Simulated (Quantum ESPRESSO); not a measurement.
# MoSe2 (P6_3/mmc): functionals and potentials for phonons, part 3 of 6

Aim: how far do the phonons of MoSe2 (P6_3/mmc) hang on the functional and the potentials?

Quantum ESPRESSO 7.5; DFT LDA, scalar-relativistic, plane waves, GBRV ultrasoft pseudopotentials.

So far. Step 5 (Zone-centre response): The acoustic modes at Γ come out as far as 6.4 cm⁻¹ from zero, where they should vanish, a small numerical error; the Born charges miss their sum rule by 0.046 e, which is fair. Step 6 (Modes with the sum rule): The rule moves no optical mode by more than 0.1 cm⁻¹.

The database entry behind the starting cell has ideal inner coordinates that were not refined, so it need not match the best structure at ambient conditions.

**7. The LO-TO splitting (1 0 0)**

A longitudinal polar mode sets up a macroscopic field that stiffens it; the term hangs on the direction from which q goes to zero.

dynmat.in reads:

```
 &input
    fildyn='g.dyn',
    asr='crystal',
    fileig='dynmat.eig',
    q(1)=1.0,
    q(2)=0.0,
    q(3)=0.0,
 /
```

Command:

```
dynmat.x -in dynmat.in > dynmat.out
```

The log of the run:

```text
[banner, memory and clock lines left out]
Program DYNMAT v.7.5

     Reading Dynamical Matrix from file g.dyn
     ...Force constants read
     ...epsilon and Z* read
     Acoustic Sum Rule: || Z*(ASR) - Z*(orig)|| =    2.001180E-02
     Acoustic Sum Rule: ||dyn(ASR) - dyn(orig)||=    6.525532E-04

     Polarizability (A^3 units)
     multiply by 0.182357 for Clausius-Mossotti correction
       148.300756    0.000000    0.000000
         0.000000  148.300756    0.000000
        -0.000000   -0.000000   75.677485

     IR activities are in (D/A)^2/amu units

# mode   [cm-1]    [THz]      IR
    1     -0.00   -0.0000    0.0000
    2      0.00    0.0000    0.0000
    3      0.00    0.0000    0.0000
    4     28.88    0.8657    0.0000
    5     28.88    0.8657    0.0000
    6     46.02    1.3798    0.0000
    7    169.40    5.0784    0.0000
    8    169.40    5.0784    0.0000
    9    171.29    5.1353    0.0000
   10    171.29    5.1353    0.0000
   11    243.86    7.3106    0.0000
   12    247.35    7.4154    0.0000
   13    288.92    8.6615    0.0000
   14    288.92    8.6615    0.0000
   15    289.07    8.6660    2.8176
   16    294.27    8.8220    2.8176
   17    353.33   10.5926    1.0621
   18    357.09   10.7051    0.0000

[end of the log left out, with the tail of the file of modes that dynmat.x writes under the same name]
```

It took 0.45 s on 1 thread of Arm Neoverse V1, shared host.

Read from the output:

```yaml
highest_mode_moved_by_the_lo_to_term: 294.3 cm⁻¹
```

Zone-centre frequencies as printed; negative means imaginary. Modes:

```
mode  frequency (cm⁻¹)
   1                 0
   2                 0
   3                 0
   4             28.88
   5             28.88
   6             46.02
   7             169.4
   8             169.4
   9             171.3
  10             171.3
  11             243.9
  12             247.3
  13             288.9
  14             288.9
  15             289.1
  16             294.3
  17             353.3
  18             357.1
```

The field moves one mode, from 289 to 294 cm⁻¹; the others stay.

**8. The LO-TO splitting (0 0 1)**

dynmat.in reads:

```
 &input
    fildyn='g.dyn',
    asr='crystal',
    fileig='dynmat.eig',
    q(1)=0.0,
    q(2)=0.0,
    q(3)=1.0,
 /
```

Command:

```
dynmat.x -in dynmat.in > dynmat.out
```

The log of the run:

```text
[banners, grids, parts of the stress and lines that vanish by symmetry left out]
[banner, memory and clock lines left out]
Program DYNMAT v.7.5

     Reading Dynamical Matrix from file g.dyn
     ...Force constants read
     ...epsilon and Z* read
     Acoustic Sum Rule: || Z*(ASR) - Z*(orig)|| =    2.001180E-02
     Acoustic Sum Rule: ||dyn(ASR) - dyn(orig)||=    6.525532E-04

     Polarizability (A^3 units)
     multiply by 0.182357 for Clausius-Mossotti correction
       148.300756    0.000000    0.000000
         0.000000  148.300756    0.000000
        -0.000000   -0.000000   75.677485

     IR activities are in (D/A)^2/amu units

# mode   [cm-1]    [THz]      IR
    1     -0.00   -0.0000    0.0000
    2      0.00    0.0000    0.0000
[...]
17    356.32   10.6823    1.0621
   18    357.09   10.7051    0.0000

[end of the log left out, with the tail of the file of modes that dynmat.x writes under the same name]
```

It took 0.45 s on 1 thread.

Numbers from this step:

| Property | Result |
| --- | --- |
| highest mode moved by the LO-TO term | 356.3 cm⁻¹ |

Zone-centre frequencies as printed; negative means imaginary. Modes:

```
mode  frequency (cm⁻¹)
   1                 0
   2                 0
   3                 0
   4             28.88
   5             28.88
   6             46.02
   7             169.4
   8             169.4
   9             171.3
  10             171.3
  11             243.9
  12             247.3
  13             288.9
  14             288.9
  15             289.1
  16             289.1
  17             356.3
  18             357.1
```

The field moves one mode, from 353 to 356 cm⁻¹; the others stay.

**9. Modes along a direction of q (1 1 1)**

dynmat.in reads:

```
 &input
    fildyn='g.dyn',
    asr='crystal',
    fileig='dynmat.eig',
    q(1)=1.0,
    q(2)=1.0,
    q(3)=1.0,
 /
```

Command:

```
dynmat.x -in dynmat.in > dynmat.out
```

The log of the run:

```text
[banners, grids, parts of the stress and lines that vanish by symmetry left out]
[banner, memory and clock lines left out]
Program DYNMAT v.7.5

     Reading Dynamical Matrix from file g.dyn
     ...Force constants read
     ...epsilon and Z* read
     Acoustic Sum Rule: || Z*(ASR) - Z*(orig)|| =    2.001180E-02
     Acoustic Sum Rule: ||dyn(ASR) - dyn(orig)||=    6.525532E-04

     Polarizability (A^3 units)
     multiply by 0.182357 for Clausius-Mossotti correction
       148.300756    0.000000    0.000000
         0.000000  148.300756    0.000000
        -0.000000   -0.000000   75.677485

     IR activities are in (D/A)^2/amu units

# mode   [cm-1]    [THz]      IR
    1     -0.00   -0.0000    0.0000
    2      0.00    0.0000    0.0000
[...]
17    354.01   10.6129    1.0633
   18    357.09   10.7051    0.0000

[end of the log left out, with the tail of the file of modes that dynmat.x writes under the same name]
```

Run time: 0.45 s. Hardware: 1 thread.

Read from the output:

- highest mode moved by the LO-TO term: 354.0 cm⁻¹

Zone-centre frequencies as printed; negative means imaginary. Modes:

```
mode  frequency (cm⁻¹)
   1                 0
   2                 0
   3                 0
   4             28.88
   5             28.88
   6             46.02
   7             169.4
   8             169.4
   9             171.3
  10             171.3
  11             243.9
  12             247.3
  13             288.9
  14             288.9
  15             289.1
  16             293.1
  17               354
  18             357.1
```

The field moves 2 modes; the highest of them now lies at 354 cm⁻¹, where the highest that moved away lay at 353.

**10. Relaxing the cell and atoms, PBE, GBRV ultrasoft**

Each level has its own equilibrium cell, and frequencies belong to that cell.

The potential files change with the level, under the same file names as before.

This step: DFT PBE, scalar-relativistic, plane waves, GBRV ultrasoft pseudopotentials (Quantum ESPRESSO 7.5).

relax.in reads:

```
 &control
    calculation='vc-relax',
    prefix='x',
    outdir='./tmp',
    pseudo_dir='./pseudo',
    tprnfor=.true.,
    tstress=.true.,
    forc_conv_thr=2.0d-05,
    etot_conv_thr=1.0d-07,
    nstep=40,
 /
 &system
    ibrav=0,
    nat=6,
    ntyp=2,
    ecutwfc=48,
    ecutrho=288.0,
    occupations='fixed',
    nbnd=28,
 /
 &electrons
    conv_thr=1.0d-11,
    mixing_beta=0.7,
    electron_maxstep=100,
 /
 &ions
 /
 &cell
    press_conv_thr=0.2,
 /
ATOMIC_SPECIES
 Mo     95.9500  Mo.upf
 Se     78.9710  Se.upf
CELL_PARAMETERS angstrom
     3.246692976    0.000000000    0.000000000
    -1.623346488    2.811718595    0.000000000
     0.000000000    0.000000000   12.699318726
ATOMIC_POSITIONS crystal
 Mo     0.333333333   0.666666667   0.250000000
 Mo     0.666666667   0.333333333   0.750000000
 Se     0.333333333   0.666666667   0.619388818
 Se     0.666666667   0.333333333   0.119388818
 Se     0.333333333   0.666666667   0.880611182
 Se     0.666666667   0.333333333   0.380611182
K_POINTS automatic
 6 6 2 0 0 0
```

Command:

```
OMP_NUM_THREADS=1 mpirun -n 4 pw.x -nk 4 -in relax.in > relax.out
```

The log of the run:

```text
[banners, grids, parts of the stress and lines that vanish by symmetry left out]
[banner, memory and clock lines left out]
Program PWSCF v.7.5

[...]
kinetic-energy cutoff     =      48.0000  Ry
     charge density cutoff     =     288.0000  Ry
     scf convergence threshold =      1.0E-11
[...]
energy convergence thresh.=      1.0E-07
     force convergence thresh. =      2.0E-05
     press convergence thresh. =      2.0E-01
     Exchange-correlation= SLA  PW   PBE  PBE
                           (   1   4   3   4   0   0   0)
[...]
24 Sym. Ops., with inversion, found (12 have fractional translation)
[...]
number of k points=    14
[...]
End of self-consistent calculation
[...]
highest occupied, lowest unoccupied level (ev):    11.3343   12.1227
!    total energy              =    -453.37207944 Ry
[...]
c_bands:  1 eigenvalues not converged
     c_bands:  1 eigenvalues not converged
     c_bands:  1 eigenvalues not converged
     c_bands:  2 eigenvalues not converged
[...]
End of self-consistent calculation
[...]
highest occupied, lowest unoccupied level (ev):     7.9291    9.3341
!    total energy              =    -453.39106399 Ry
[...]
convergence has been achieved in  17 iterations
[...]
atom    1 type  1   force =     0.00000000   -0.00000000    0.00000000
     atom    2 type  1   force =     0.00000000    0.00000000    0.00000000
     atom    3 type  2   force =    -0.00000000   -0.00000000   -0.00011457
     atom    4 type  2   force =    -0.00000000    0.00000000   -0.00011457
     atom    5 type  2   force =     0.00000000   -0.00000000    0.00011457
     atom    6 type  2   force =     0.00000000   -0.00000000    0.00011457
     Total force =     0.000229     Total SCF correction =     0.000000
[...]
total   stress  (Ry/bohr**3)                   (kbar)     P=       -0.64
[...]
XML data file, charge density, pseudopotentials, collected wavefunctions
```

Run time: 6.3 min. Hardware: 4 MPI ranks; 25 min of CPU time.

Step by step:

```
step  energy less that of the first step (eV)  largest force (eV/Å)  pressure (GPa)  volume (Å³)
   1                                   0.0000                0.4502            7.66       115.93
   2                                  -0.1278                0.3085            1.35       120.52
   3                                  -0.1452                0.3223            0.52       121.82
   4                                  -0.1624                0.2519            0.03       123.28
   5                                  -0.1764                0.1066           -0.23       125.22
   6                                  -0.1835                0.0399           -0.20       126.14
   7                                  -0.1931                0.0118           -0.12       127.11
   8                                  -0.2056                0.0509            0.00       128.32
   9                                  -0.2205                0.0721            0.15       129.96
  10                                  -0.2347                0.0692            0.32       132.40
  11                                  -0.2430                0.0452            0.38       135.51
  12                                  -0.2462                0.0241            0.28       138.25
  13                                  -0.2475                0.0118            0.14       140.77
  14                                  -0.2477                0.0040            0.03       142.06
  15                                  -0.2477                0.0003            0.00       142.30
  16                                  -0.2477                0.0001            0.00       142.32
  17                                  -0.2583                0.0029           -0.06       142.32
```

```
     cell as run  before   after   change
           a (Å)   3.247   3.318   +2.2 %
           b (Å)   3.247   3.318   +2.2 %
           c (Å)  12.699  14.924  +17.5 %
volume (Å³/atom)   19.32   23.72  +22.8 %
```

The atoms that moved most (Å, as changes of fractional coordinates times the final cell):

```
atom     dx     dy      dz  length
 Se3  0.000  0.000   0.280   0.280
 Se5  0.000  0.000  -0.280   0.280
 Se4  0.000  0.000   0.280   0.280
 Se6  0.000  0.000  -0.280   0.280
```

Numbers from this step:

- volume per atom: 23.72 Å³
- pressure: -0.064 GPa
- gap on the k-mesh: 1.405 eV

The volume changes by +22.8 % from the cell with which this run began.

**11. Ground state, PBE, GBRV ultrasoft**

scf.in reads:

```
 &control
    calculation='scf',
    prefix='x',
    outdir='./tmp',
    pseudo_dir='./pseudo',
    tprnfor=.true.,
    tstress=.true.,
 /
 &system
    ibrav=0,
    nat=6,
    ntyp=2,
    ecutwfc=40.0,
    ecutrho=240.0,
    occupations='fixed',
    nbnd=28,
 /
 &electrons
    conv_thr=1.0d-12,
    mixing_beta=0.7,
    electron_maxstep=100,
 /
ATOMIC_SPECIES
 Mo     95.9500  Mo.upf
 Se     78.9710  Se.upf
CELL_PARAMETERS angstrom
     3.318461140    0.000000000    0.000000000
    -1.659230570    2.873871648    0.000000000
     0.000000000    0.000000000   14.923640291
ATOMIC_POSITIONS crystal
 Mo     0.333333333   0.666666667   0.250000000
 Mo     0.666666667   0.333333333   0.750000000
 Se     0.333333333   0.666666667   0.638153278
 Se     0.666666667   0.333333333   0.138153278
 Se     0.333333333   0.666666667   0.861846722
 Se     0.666666667   0.333333333   0.361846722
K_POINTS automatic
 6 6 2 0 0 0
```

Command:

```
OMP_NUM_THREADS=1 mpirun -n 4 pw.x -nk 4 -in scf.in > scf.out
```

The log of the run:

```text
[banners, grids, parts of the stress and lines that vanish by symmetry left out]
[banner, memory and clock lines left out]
Program PWSCF v.7.5

[...]
kinetic-energy cutoff     =      40.0000  Ry
     charge density cutoff     =     240.0000  Ry
     scf convergence threshold =      1.0E-12
[...]
Exchange-correlation= SLA  PW   PBE  PBE
                           (   1   4   3   4   0   0   0)
[...]
24 Sym. Ops., with inversion, found (12 have fractional translation)
[...]
number of k points=    14
[...]
End of self-consistent calculation
[...]
highest occupied, lowest unoccupied level (ev):     7.9303    9.3355
!    total energy              =    -453.38992731 Ry
[...]
convergence has been achieved in  18 iterations
[...]
atom    1 type  1   force =     0.00000000   -0.00000000    0.00000000
     atom    2 type  1   force =    -0.00000000   -0.00000000   -0.00000000
     atom    3 type  2   force =     0.00000000    0.00000000   -0.00002921
     atom    4 type  2   force =     0.00000000   -0.00000000   -0.00002921
     atom    5 type  2   force =     0.00000000    0.00000000    0.00002921
     atom    6 type  2   force =    -0.00000000    0.00000000    0.00002921
     Total force =     0.000058     Total SCF correction =     0.000001
[...]
total   stress  (Ry/bohr**3)                   (kbar)     P=        0.62
[...]
XML data file, charge density, pseudopotentials, collected wavefunctions
```

Run time: 28 s. Hardware: 4 MPI ranks.

Numbers from this step:

| Quantity | Value |
| --- | --- |
| pressure | 0.06233 GPa |

**12. Zone-centre response, PBE, GBRV ultrasoft**

It starts from a fresh copy of the ground state of step 11.

ph.in reads:

```
phonons
 &inputph
    prefix='x',
    outdir='./tmp',
    fildyn='g.dyn',
    tr2_ph=1.0d-18,
    epsil=.true.,
 /
0.000000000000 0.000000000000 0.000000000000
```

Command:

```
OMP_NUM_THREADS=1 mpirun -n 4 ph.x -nk 4 -in ph.in > ph.out
```

The log of the run:

```text
[banners, grids, parts of the stress and lines that vanish by symmetry left out]
[banner, memory and clock lines left out]
Program PHONON v.7.5

[...]
Exchange-correlation= PBE
                           (   1   4   3   4   0   0   0)
[...]
kinetic-energy cut-off    =      40.0000  Ry
     charge density cut-off    =     240.0000  Ry
     convergence threshold     =      1.0E-18
[...]
Exchange-correlation= PBE
                           (   1   4   3   4   0   0   0)
[...]
q = (   0.0000000   0.0000000   0.0000000 )
     25 Sym.Ops. (with q -> -q+G )
     G cutoff =  239.0687  (  60343 G-vectors)     FFT grid: ( 32, 32,144)
     G cutoff =  159.3791  (  32885 G-vectors)  smooth grid: ( 25, 25,120)
     number of k points=    14
[...]
Mode symmetry, D_6h(6/mmm) point group:
[...]
Dielectric constant
[...]
End of electric fields calculation
          Dielectric constant in cartesian axis
[...]
freq (   11) =       7.050373 [THz] =     235.175113 [cm-1]
     freq (   12) =       7.051531 [THz] =     235.213750 [cm-1]
     freq (   13) =       8.293708 [THz] =     276.648334 [cm-1]
     freq (   14) =       8.293708 [THz] =     276.648334 [cm-1]
     freq (   15) =       8.293721 [THz] =     276.648771 [cm-1]
     freq (   16) =       8.293722 [THz] =     276.648771 [cm-1]
     freq (   17) =      10.263969 [THz] =     342.369144 [cm-1]
     freq (   18) =      10.268817 [THz] =     342.530849 [cm-1]
[...]
Mode symmetry, D_6h(6/mmm) point group:
     freq (   1-   1) =         -6.7  [cm-1]   --> B_1g
     freq (   2-   3) =         -1.2  [cm-1]   --> E_1u            I
     freq (   4-   4) =          4.7  [cm-1]   --> A_2u            I
     freq (   5-   6) =         10.4  [cm-1]   --> E_2g            R
     freq (   7-   8) =        162.0  [cm-1]   --> E_2u
     freq (   9-  10) =        162.1  [cm-1]   --> E_1g            R
     freq (  11-  11) =        235.2  [cm-1]   --> A_1g            R
     freq (  12-  12) =        235.2  [cm-1]   --> B_2u
     freq (  13-  14) =        276.6  [cm-1]   --> E_2g            R
     freq (  15-  16) =        276.6  [cm-1]   --> E_1u            I
     freq (  17-  17) =        342.4  [cm-1]   --> A_2u            I
     freq (  18-  18) =        342.5  [cm-1]   --> B_1g
```

Elapsed: 18 min, on 4 MPI ranks; 72 min of CPU time.

Numbers from this step:

| Quantity | Value |
| --- | --- |
| miss of the charge sum rule | 0.05924 e |
| largest acoustic frequency at the zone centre before the sum rule | 4.74 cm⁻¹ |
| highest optical zone-centre mode (no LO-TO term) | 342.5 cm⁻¹ |
| lowest optical zone-centre mode | -6.67 cm⁻¹ |
| mean high-frequency dielectric constant | 11.47 |
| largest Born charge in size (third of the trace) | 1.359 e |

Born charge (rows field, columns displacement), before the sum rule (e), principal values of the symmetric part by kind of site:

```
atom  atoms with these values    low  middle   high   mean
 Mo1                        2  -1.81   -1.81  -0.45  -1.36
 Se3                        4   0.22    0.89   0.89   0.67
```

In full for Mo1:

```
-1.81  0.00  0.00
 0.00 -1.81  0.00
 0.00  0.00 -0.45
```

The acoustic modes at Γ come out as far as 4.7 cm⁻¹ from zero, where they should vanish, a small numerical error; the Born charges miss their sum rule by 0.059 e, too much: mesh or cutoff is short for the field response.

**13. Modes with the sum rule, PBE, GBRV ultrasoft**

dynmat.in reads:

```
 &input
    fildyn='g.dyn',
    asr='crystal',
    fileig='dynmat.eig',
    lperm=.true.,
 /
```

Command:

```
dynmat.x -in dynmat.in > dynmat.out
```

The log of the run:

```text
[banners, grids, parts of the stress and lines that vanish by symmetry left out]
[banner, memory and clock lines left out]
Program DYNMAT v.7.5

     Reading Dynamical Matrix from file g.dyn
     ...Force constants read
     ...epsilon and Z* read
     Acoustic Sum Rule: || Z*(ASR) - Z*(orig)|| =    3.440935E-02
     Acoustic Sum Rule: ||dyn(ASR) - dyn(orig)||=    1.518565E-04
     A direction for q was not specified:TO-LO splitting will be absent

     Polarizability (A^3 units)
     multiply by 0.222748 for Clausius-Mossotti correction
       159.579353    0.000000    0.000000
         0.000000  159.579353    0.000000
[...]
IR activities are in (D/A)^2/amu units

# mode   [cm-1]    [THz]      IR
    1     -6.67   -0.2000    0.0000
    2     -0.00   -0.0000    0.0000
[...]
17    342.37   10.2639    0.1552
   18    342.53   10.2688    0.0000

Electronic dielectric permittivity tensor (relative, adimensional)
[...]
... with zone-center polar mode contributions
[...]
-0.000000   15.582758    0.000000
        -0.000000    0.000000    4.244551

   6) =       0.312734 [THz] =      10.431677 [cm-1]
[end of the log left out, with the tail of the file of modes that dynmat.x writes under the same name]
```

Run time: 0.46 s. Hardware: 1 thread.

Unit eigenvectors of the mass-weighted matrix after the sum rule; no LO-TO term. Modes at Γ, with each element's share of the kinetic energy (negative means imaginary):

```
mode  frequency (cm⁻¹)  Mo %  Se %
   1              -6.7    38    62
   2               0.0    38    62
   3               0.0    38    62
   4               0.0    38    62
   5              10.4    38    62
   6              10.4    38    62
   7             162.0     0   100
   8             162.0     0   100
   9             162.0     0   100
  10             162.0     0   100
  11             235.2     0   100
  12             235.2     0   100
  13             276.6    62    38
  14             276.6    62    38
  15             276.6    62    38
  16             276.6    62    38
  17             342.4    62    38
  18             342.5    62    38
```

Displacements in mode 7 (162.0 cm⁻¹), the largest set to 1:
```
Mo1  0.00  0.00  0.00
Mo2  0.00  0.00  0.00
Se3  1.00  0.56  0.00
Se4 -1.00 -0.56  0.00
Se5 -1.00 -0.56  0.00
Se6  1.00  0.56  0.00
```

Displacements in mode 14 (276.6 cm⁻¹), the largest set to 1:
```
Mo1  1.00  0.57  0.00
Mo2 -1.00 -0.57  0.00
Se3  0.61  0.35  0.00
Se4 -0.61 -0.35  0.00
Se5  0.61  0.35  0.00
Se6 -0.61 -0.35  0.00
```

With PBE and GBRV ultrasoft the highest optical mode lies at 343 cm⁻¹, -4.1 % from the first level, in a cell 22.8 % larger.

(Continued in part 4 of 6.)

[Host names and launcher messages were left out of these logs when they were recorded.]

[Logs are printed without paths, hosts, clocks, repeated set-up lines and the standing remarks that a program may print on its own settings, such as how far it seeks lower states.]

[Hosts, paths, dates, database ids (printed as entryN), source tags and the programs' standing remarks are cut or masked in the printed files.]
